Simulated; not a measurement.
## LiF (Griceite, Fm-3m): pressure against volume, fitted and tested on a withheld row

System: LiF (Griceite, Fm-3m), 1 Li and 1 F in the cell. From the study “LiF (Griceite, Fm-3m): zone-centre modes under pressure”.

Method: DFT LDA, scalar-relativistic, plane waves, PAW; PAW set soft_1. Settings shared by all rows: cutoff 420 eV. The PAW files were made for PBE; the program adapts parts of them to the functional of the run, but their partial waves stay those of PBE, an approximation that was not tested in this session. Only the zone centre was solved, so an instability at another wavevector cannot show here.

Each row is one cell with its response, relaxed at fixed volume as far as symmetry leaves anything free; energies are extrapolated to zero smearing, and E0 is that at rest; shape and atoms are relaxed in each cell where symmetry leaves them free.

Computed values, one withheld:

```
volume (Å³/atom)  pressure (GPa)
          6.7107           11.48
          6.8598            8.66
          7.0089            6.14
          7.1581            3.87
          7.3072            1.83
          7.3818            0.89
          7.4563            0.00
          7.6054           -1.65
          7.7546           -3.14
          7.9037               ?
```

Q: What pressure should the row at volume = 7.9037 Å³/atom hold? Fit a suitable law to the other rows.

**Law.** The bulk modulus is B = −dP/d ln V, and it changes with volume, so the pressure is fitted as a parabola in u = ln(V/7.3818). In symbols, P = c0 + c1 u + c2 u², with pressure in GPa.

**Fit.** Least squares on 9 rows gives c0 = 0.87586, c1 = -91.242 and c2 = 207.181.

```
volume (Å³/atom)          u  computed     fit  computed − fit
          6.7107  -0.095314     11.48  11.455           0.025
          6.8598  -0.073339      8.66   8.682          -0.022
          7.0089  -0.051837      6.14   6.162          -0.022
          7.1581  -0.030773      3.87   3.880          -0.010
          7.3072  -0.010157      1.83   1.824           0.006
          7.3818          0      0.89   0.876           0.014
          7.4563   0.010042      0.00  -0.019           0.019
          7.6054   0.029841     -1.65  -1.662           0.012
          7.7546   0.049269     -3.14  -3.117          -0.023
```

At V = 7.3818, where u = 0, the slope gives B = −dP/d ln V = 91.2 GPa. The fit crosses zero pressure at u = 0.00982, V = 7.455 Å³/atom.

**Prediction.** At volume = 7.9037 Å³/atom, u = 0.068313, so the law predicts -4.390 GPa. The computed value is -4.47 GPa, 0.080 below the prediction (1.8 % of it). The row lies beyond the fitted rows, so this is an extrapolation. The miss is 4.3 times the rms residual of the fit, 0.018.

Wall times in the study that this comes from, which may hold more runs than are used here (LDA, LiF, 2 atoms, cutoff 420 eV), all on 4 threads of AMD EPYC 7B13 (Zen 3), shared host:

| run | k-mesh | runs | wall time |
| --- | --- | --- | --- |
| cell relaxation | 10×10×10 | 2 | 0.56 to 1.6 s each |
| cell relaxation | 12×12×12 | 1 | 0.95 s |
| DFPT phonons and Raman tensors | 12×12×12 | 1 | 30 s |
| SCF | 12×12×12 | 9 | 0.29 to 0.33 s each |
| DFPT phonons | 12×12×12 | 9 | 2.8 to 4.1 s each |

[Logs are printed without paths, hosts, clocks, repeated set-up lines and the standing remarks that a program may print on its own settings, such as how far it seeks lower states.]

[Hosts, paths, dates, database ids (printed as entryN), source tags and the programs' standing remarks are cut or masked in the printed files.]
